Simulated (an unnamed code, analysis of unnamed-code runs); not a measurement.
# Charge state +1 of V_O (F centre) in MgO (Fm-3m), part 2 of 2

How does the lattice of MgO (Fm-3m) respond to V_O (F centre) at charge +1, and which states lie at the filling edge? The model is a cell of 64 host atoms with 1 O taken out.

unnamed code; plane-wave PAW DFT, PBE; relaxation and single points of a defect supercell at fixed charge in a uniform background.

So far: Set-up; Relaxation, PBE.

### Step 3. Levels and charges at this geometry

Level of this step: plane-wave PAW DFT, PBE; single point of a charged defect supercell on the structure relaxed with PBE (unnamed code).

This run also reports how far each state near the gap is spread, and the spin density at the nuclei.

Input file qp1_M1.point/input.yaml:

```yaml
crystal:
  checkpoint: "../qp1_M1.relax_smeared.run"
  host: checkpoint
total_charge: 1
basis:
  ecutwfc: 420
  xc_grid: 2
hamiltonian:
  xc: pbe
kpoints:
  mp_grid: { grid: [1, 1, 1] }
magnetization:
  spin_polarized: true
  initial_magnetization: 1
  spin_locking: { lock_magnetization: hard }
scf:
  occupations: { method: fermi_dirac, width: 0.01 }
  max_iter: 100
output:
  forces: true
  eigenvalues: true
  charged_corrections:
    epsilon: 3.24
    static_epsilon: 11.19
    defect_position: [0.25, 0.5, 0.5]
  eigenstates: { localisation: true }
  populations: true
  efg: {}
  band_densities: [{ bands: [v1, v1] }, { bands: [c1, c1] }]
  write_density: true
  write_potential: true
  volumetric_format: npy
  elf: true
checkpoint:
  read: "../qp1_M1.relax_smeared.run"
  write: "../qp1_M1.point.run"
  compress: false
  write_wavefunctions: false
  write_every: 100000
```

Run with:

```console
> dft run input.yaml --threads 4 --pin off --max-ram 7536MiB --backend cpu --events-out ev --progress --plain --runs-dir out
```

Numbers of over 12 decimals in the logs are rounded to 6 here.

Output:

```text
[...]
Warning: the atoms were moved onto the symmetric positions of the space group found under crystal.symmetry.tolerance 1.0e-5 (fractional; [...]
Warning: checkpoint.read: the run can stay near the saved state's solution: 58 site(s) moved relative to the saved geometry (max |Δs| = 3.547e-6 fractional); [...]
crystal.checkpoint: the structure is that of <dir>, a `relax` run, at its step 5: its result, under pbe at a charge of 1 e; 63 atoms read, 0 with a starting moment; crystal.structure_sha256 for this input is
[...]
Crystal: 63 atoms, lattice volume = 615.731 Å³
Basis set: ecut = 420 eV, 12053 PW (Γ), exchange–correlation on 120×120×120 points (8 copies of the dense FFT grid, shifted against one another)
Bands: 316, of which v1, the nominal top of the filled ones, is band 253 counted from 1 (252 counted from 0)
Symmetry: 48 space group operations
[...]
k-points: 1
[...]
Starting moments: Σ|m| = 1 μB on 63 of 63 sites; this step starts from the density that it was given
[...]
iter 1 solved again at ethr=3.86e-9 eV; its pass at ethr=3.10e-3 eV (dr2=1.95e-5 eV) is discarded
[...]
SCF iter   2: F=-79250.904008 eV  HF=-79250.904008 eV  |F-HF|=1.27e-9  |Δ(HF+E_count)|=   5.11e-6  Δρ=4.44e-7 (↑3.90e-7 ↓4.44e-7)  dr2=3.37e-9  dr2_m=7.66e-11  M=1.000 μB ∫|m|=1.050 μB  ethr=3.00e-12  ⟨swp⟩=12.5  Hψ=3741  notcnv=0
SCF 1 converged in 2 iterations: F = -79250.904008 eV  dr2 = 3.37e-9
[...]
SCF converged after 2 iterations
Magnetization: 1.0000 μB (253.0000 up, 252.0000 down)
Absolute magnetization: 1.0496 μB (∫|ρ↑−ρ↓|, with the PAW one-centre terms)
[...]
Per-site moments (μB) at R_I (Å): [(0.0003227, 0.874843), (8.520687482703827e-5, 0.877341), (0.00124694, 0.871401), [... 60 left out ...]
Free energy (F): -79250.904008 eV
[...]
Internal energy: -79250.904008 eV  (E = F + TS)
E sigma→0 (E₀):  -79250.904008 eV
Fermi energy:    10.031107 (↑ 10.977499, ↓ 9.174074) eV
[...]
--- Forces (eV/Å), atoms counted from 1 ---
  atom   1  Mg    -0.00003438     0.00000000    -0.00000000
  atom   2  Mg    -0.00014825    -0.00014825    -0.00014825
  [... 9 atoms left out ...]
  atom  12  Mg     0.00000000     0.00064930     0.00000000
  [... 6 atoms left out ...]
  atom  19  Mg     0.00000000    -0.00000000     0.00064930
  [... 4 atoms left out ...]
  atom  24  O      0.00000000    -0.00029964     0.00029964
  atom  25  Mg     0.00064930     0.00000000     0.00000000
  [... 1 atom left out ...]
  atom  27  Mg     0.00000000    -0.00000000    -0.00064930
  atom  28  Mg     0.00000000    -0.00064930     0.00000000
  atom  29  O      0.00029964     0.00000000    -0.00029964
  atom  30  O      0.00029964    -0.00029964    -0.00000000
  atom  31  O      0.00000000    -0.00029964    -0.00029964
  [... 24 atoms left out ...]
  atom  56  Mg    -0.00064930    -0.00000000    -0.00000000
  [... 7 atoms left out ...]
  max |Σ_I F_I| component: 2.85e-19 eV/Å
--- PAW observables at the nuclei: V_zz in 10²¹ V/m², potentials from the cell's mean, atoms counted from 1 ---
  [... 22 lines on atoms farther from the defect left out ...]
  atom  12  Mg V_zz =    +1.178601   η = 0.0000   by run symmetry: allowed
            electrostatic potential = -1104.059141 V   contact ρ = 7796.858534 e/Å³   contact ρ_s (e/Å³): all electrons +0.319624, valence +0.314811
  [... 12 lines on atoms farther from the defect left out ...]
  atom  19  Mg V_zz =    +1.178601   η = 0.0000   by run symmetry: allowed
[...]
atom  24  O  V_zz =    +1.143988   η = 0.5141   by run symmetry: allowed
[...]
atom  25  Mg V_zz =    +1.178601   η = 0.0000   by run symmetry: allowed
[...]
atom  27  Mg V_zz =    +1.178601   η = 0.0000   by run symmetry: allowed
[...]
atom  28  Mg V_zz =    +1.178601   η = 0.0000   by run symmetry: allowed
[...]
atom  29  O  V_zz =    +1.143988   η = 0.5141   by run symmetry: allowed
[...]
atom  30  O  V_zz =    +1.143988   η = 0.5141   by run symmetry: allowed
[...]
atom  31  O  V_zz =    +1.143988   η = 0.5141   by run symmetry: allowed
[...]
atom  56  Mg V_zz =    +1.178601   η = 0.0000   by run symmetry: allowed
[...]
--- Charged-cell corrections in eV (Makov–Payne, q = +1.000 e, ε = 3.240 of the electrons, 11.190 with the ions) ---
[...]
E_corr1          = +0.741113  (monopole, q²α_M/2εL)
  F Makov-Payne    = n/a  (the rows are of the electrons' constant alone; dft place-levels tells what screens the charge)
[...]
--- Band table (eV) ---
[...]
--- Löwdin populations: 63 sites ---
  site symbol       q [e]    m [muB]
     0     Mg      8.4677     0.0028
     1     Mg      8.4659     0.0002
  [... 9 atoms left out ...]
    11     Mg      8.5334     0.0716
  [... 6 atoms left out ...]
    18     Mg      8.5334     0.0716
  [... 4 atoms left out ...]
    23      O      7.3783     0.0167
    24     Mg      8.5334     0.0716
  [... 1 atom left out ...]
    26     Mg      8.5334     0.0716
    27     Mg      8.5334     0.0716
    28      O      7.3783     0.0167
    29      O      7.3783     0.0167
    30      O      7.3783     0.0167
  [... 24 atoms left out ...]
    55     Mg      8.5334     0.0716
  [... 7 atoms left out ...]
  spilling = 0.009610 (of n_electrons = 505.000000)
--- Band densities, each state counted as filled ---
  window                                       electrons  max residual (eV)  cut levels
  bands: [v1, v1]                    1.000000 + 1.000000             4.1e-5           0
  bands: [c1, c1]                    1.000000 + 1.000000             2.1e-5           0
```

Run time: 5.9 s. Hardware: 4 threads of Intel Xeon 6975P-C (Granite Rapids), shared host; peak memory 1.3 GiB; 19 s of CPU time.

From eigenstates.tsv, first k-point; energies on the run's zero. The participation number counts the atoms that a state is spread over, of 63; bands count from 0.

| spin | band | energy (eV) | occupation | participation | largest share on | share |
| --- | --- | --- | --- | --- | --- | --- |
| down | 246 | 7.106 | 1.00 | 16.2 | O47 | 0.09 |
| down | 247 | 7.106 | 1.00 | 18.1 | O13 | 0.09 |
| down | 248 | 7.106 | 1.00 | 17.6 | O5 | 0.09 |
| down | 249 | 7.632 | 1.00 | 32.9 | O38 | 0.04 |
| down | 250 | 7.632 | 1.00 | 33.0 | O38 | 0.04 |
| down | 251 | 7.632 | 1.00 | 33.0 | O38 | 0.04 |
| down | 252 | 10.705 | 0.00 | 18.3 | Mg12 | 0.09 |
| down | 253 | 12.859 | 0.00 | 55.9 | Mg12 | 0.03 |
| down | 254 | 14.622 | 0.00 | 20.9 | Mg12 | 0.10 |
| down | 255 | 14.622 | 0.00 | 17.1 | Mg19 | 0.15 |
| down | 256 | 14.622 | 0.00 | 20.8 | Mg25 | 0.10 |
| up | 247 | 7.101 | 1.00 | 19.2 | O39 | 0.09 |
| up | 248 | 7.101 | 1.00 | 21.9 | O13 | 0.07 |
| up | 249 | 7.625 | 1.00 | 32.5 | O38 | 0.04 |
| up | 250 | 7.625 | 1.00 | 32.5 | O38 | 0.04 |
| up | 251 | 7.625 | 1.00 | 32.1 | O54 | 0.05 |
| up | 252 | 9.357 | 1.00 | 14.5 | Mg12 | 0.10 |
| up | 253 | 12.598 | 0.00 | 62.2 | O38 | 0.02 |
| up | 254 | 14.094 | 0.00 | 15.2 | Mg19 | 0.13 |
| up | 255 | 14.094 | 0.00 | 16.1 | Mg25 | 0.11 |
| up | 256 | 14.094 | 0.00 | 15.3 | Mg12 | 0.13 |
| up | 257 | 15.408 | 0.00 | 42.3 | Mg4 | 0.04 |

Under PBE at the zone centre alone, the highest filled state is spin up, spread over 14 of 63 atoms, and the lowest empty one, 1.35 eV above it, is spin down, spread over 18 of 63 atoms.

Löwdin populations of the atoms near the centre, and their excess over far atoms of the same element, which can also hold differences between inequivalent host sites (the log counts sites from 0):

| atom | distance from the centre (Å) | electrons | excess |
| --- | --- | --- | --- |
| Mg28 | 2.22 | 8.533 | 0.066 |
| Mg25 | 2.23 | 8.533 | 0.066 |
| Mg27 | 2.23 | 8.533 | 0.066 |
| Mg19 | 2.23 | 8.533 | 0.066 |
| Mg56 | 2.23 | 8.533 | 0.066 |
| Mg12 | 2.24 | 8.533 | 0.066 |
| O30 | 2.97 | 7.378 | -0.002 |
| O31 | 2.97 | 7.378 | -0.002 |

The atoms' spheres hold 0.24 of the 1 μB, none over 0.02 μB.

Isotropic hyperfine couplings from the contact spin densities (Fermi contact term with core polarisation, no dipolar part), the largest:

| atom | isotope | distance from the centre (Å) | contact spin density (e/Å³) | A (MHz) |
| --- | --- | --- | --- | --- |
| O8 | 17O | 2.98 | 0.226 | -20.3 |
| O14 | 17O | 2.98 | 0.226 | -20.3 |
| O16 | 17O | 2.98 | 0.226 | -20.3 |
| O21 | 17O | 2.97 | 0.226 | -20.3 |
| O24 | 17O | 2.97 | 0.226 | -20.3 |
| O29 | 17O | 2.97 | 0.226 | -20.3 |
| O30 | 17O | 2.97 | 0.226 | -20.3 |
| O31 | 17O | 2.97 | 0.226 | -20.3 |
| O45 | 17O | 2.98 | 0.226 | -20.3 |
| O52 | 17O | 2.98 | 0.226 | -20.3 |

Spin density in the ac plane at fractional y = 0.500, through the centre, with atoms of Mg and O within 0.45 Å of it.

Ten even steps from '_' (-0.001 e/Å³) to '@' (0.083 e/Å³), each cell a mean:
```
________________________________________________
________________________________________________
________________________________________________
________________________________________________
________________________________________________
::::________________..::..______________________
==--________________..==::______________________
..______..::::::..____....______________________
______::--==++==--..____________________________
____..--++####**++--..__________________________
__..--++##%%@@%%**==::__________________________
__..--**%%@@@@@@##++::__________________________
__..--**%%@@@@%%##++::__________________________
____::==**%%%%##++--..__________________________
____..::==****++--::____________________________
______..::------..______________________________
--::______......______--::______________________
==--________________..==::______________________
______________________________________________..
________________________________________________
________________________________________________
________________________________________________
________________________________________________
________________________________________________
```
Columns run along a (8.5 Å), rows up along c (8.5 Å). Atoms in or near the plane, at fractional coordinates: Mg at (0.00, 0.00), Mg at (0.25, 0.24), O at (0.00, 0.25), O at (0.25, 0.00), Mg at (0.99, 0.50), Mg at (0.25, 0.76), O at (0.00, 0.75), Mg at (0.50, 0.00), Mg at (0.75, 0.25), O at (0.50, 0.25), O at (0.75, 0.00), Mg at (0.51, 0.50), Mg at (0.75, 0.75), O at (0.50, 0.75) and more.

Electrostatic potential energy in the ac plane at fractional y = 0.500, through the centre, with atoms of Mg and O within 0.45 Å of it. With pseudopotentials it is smooth inside the atoms' cores, unlike the true potential.

Ten even steps from '0' (-68 eV) to '9' (11 eV), each cell a mean:
```
148985469972148985469972
679998799987679998799987
999999999999999999999999
999997789999999998889999
579972148996579974258996
358960038974359961038984
469973258984469972148985
789997789997789987679998
999999999999999999999999
899999999998889999999998
369999999985248986579973
048999999972017974359850
158999999973027985469851
689999999997678998799986
999999999999999999999999
899998899999899998889999
579985468986579974368996
358961038974359961038984
469961038985469962048985
899985479998899987679998
999998899999999999999999
889999899998889999999998
368996579984358996579974
038974359961028974359960
```
Columns run along a (8.5 Å; values clipped at the 3rd and 97th percentile), rows up along c (8.5 Å). Atoms in or near the plane, at fractional coordinates: Mg at (0.00, 0.00), Mg at (0.25, 0.24), O at (0.00, 0.25), O at (0.25, 0.00), Mg at (0.99, 0.50), Mg at (0.25, 0.76), O at (0.00, 0.75), Mg at (0.50, 0.00), Mg at (0.75, 0.25), O at (0.50, 0.25), O at (0.75, 0.00), Mg at (0.51, 0.50), Mg at (0.75, 0.75), O at (0.50, 0.75) and more.

Valence density in the ac plane at fractional y = 0.500, through the centre, with atoms of Mg and O within 0.45 Å of it. It is the smooth field of the valence electrons, not physical close to the nuclei.

Ten steps, logarithmic in the rise over the least value, from '_' (0 e/Å³) to '@' (24 e/Å³), each cell a mean:
```
%%**....--****++::..--##%%**....==****++::..--##
==::__..::====--..____--==::__..::====--..__..--
..______....::..______....______....::..______..
--::..____::--..____..::--::..____..::..____..::
++==::..::##%%**....--++++==::__::**##==....--++
##**--..==@@@@##::::==**##++--..==%%@@##::..==**
**++--..::####++....==****++::..--##%%**....--**
==--::____::::..__..::====--..__..--==::__..::==
::..________________....::..______....______....
..____________________......____..::--::..____..
##--________________..++##**....--++**==::..--##
@@**________________::##@@%%--::==**##++--..**@@
%%++________________..##%%##::..==****++::..++%%
==..__________________::==--__..::====--..__..==
....__________________......____........______..
--::..______________..----::..____....______..--
**==::....++**--__..--++**==::__::**##==....--++
##**--..--%%@@##::::==**##++--..==%%@@##::..==**
**++--..--%%@@##::..==****++::..--%%@@**....--**
==--..__..==++--__..::--==--..____--==::____::--
....______......____........______......______..
::..____..----::..____..::..____..::--::..____..
##==....--++++==::__::**##++....--++++==::..::**
@@##::..==**##**--..==%%@@##::..==**##++--..==%%
```
Columns run along a (8.5 Å), rows up along c (8.5 Å). Atoms in or near the plane, at fractional coordinates: Mg at (0.00, 0.00), Mg at (0.25, 0.24), O at (0.00, 0.25), O at (0.25, 0.00), Mg at (0.99, 0.50), Mg at (0.25, 0.76), O at (0.00, 0.75), Mg at (0.50, 0.00), Mg at (0.75, 0.25), O at (0.50, 0.25), O at (0.75, 0.00), Mg at (0.51, 0.50), Mg at (0.75, 0.75), O at (0.50, 0.75) and more.

From the caveats of place-levels on the PBE run of this state at the zone centre alone, each cut to its opening words:

- charge +1 (1 μB): it parts from the run at its places by a charge that spreads by about 1.5 Å along one vector (1.5 Å or more is wide), by its potential at epsilon 3.24, taken [...]
- charge +1 (1 μB): its only k-point is the zone centre, where a defect's energies can be off by tenths of an eV or more
- charge +1 (1 μB): flagged: stability check not made

### Step 4. Results

| Item | Value |
| --- | --- |
| charge | +1 |
| total moment | 1.00 μB, locked in the input |
| energy gained in the first finished relaxation of this state as set up | 1.44 eV, from the randomly displaced start |
| largest displacement from the ideal sites | 0.10 Å |
| atoms nearest to the centre | Mg 2.22, Mg 2.23, Mg 2.23, Mg 2.23, Mg 2.23, Mg 2.24 Å |
| highest filled state at the first k-point | spin up, spread over 14 of 63 atoms |
| lowest empty state at the first k-point | 1.35 eV above it, spin down, spread over 18 of 63 atoms |
| largest contact hyperfine coupling | -20 MHz (17O, O8) |

What this shows: At charge +1 the cell relaxes by 1.44 eV from its start (a figure that depends in part on that start) in its first finished relaxation; after the last one (PBE) atoms stand up to 0.10 Å from the ideal sites; at the first k-point the highest filled state is spread over 14 of 63 atoms and the lowest empty one lies 1.35 eV above it. place-levels (PBE) holds charge +1 at 1 μB. The energy fell by 1.442 eV from the randomly displaced start; against the sites as typed, Mg56 ends farthest off, by 0.10 Å, once the mean shift is taken out. Against a neutral run at the same places, place-levels reads the difference in charge as wide (1.50 Å where it is widest against the cell, wide from 1.47 Å); the carrier so read can be that of either run. What this leaves open: sampling at the zone centre alone can move energies of charged and open-shell states by tenths of an eV or more in cells of this size; the images are only 8.5 Å apart; PBE makes the gap too small and tends to spread out bound carriers.

[Logs are printed without paths, hosts, clocks, repeated set-up lines and the standing remarks that a program may print on its own settings, such as how far it seeks lower states.]

[Hosts, paths, dates, database ids (printed as entryN), source tags and the programs' standing remarks are cut or masked in the printed files.]

[A defect's name tells the site on which it was built; relaxed atoms can leave that site.]

[For some hosts the program warned that the k-mesh of the response run may be too coarse for force constants and the static dielectric constant; such warnings are not shown here.]
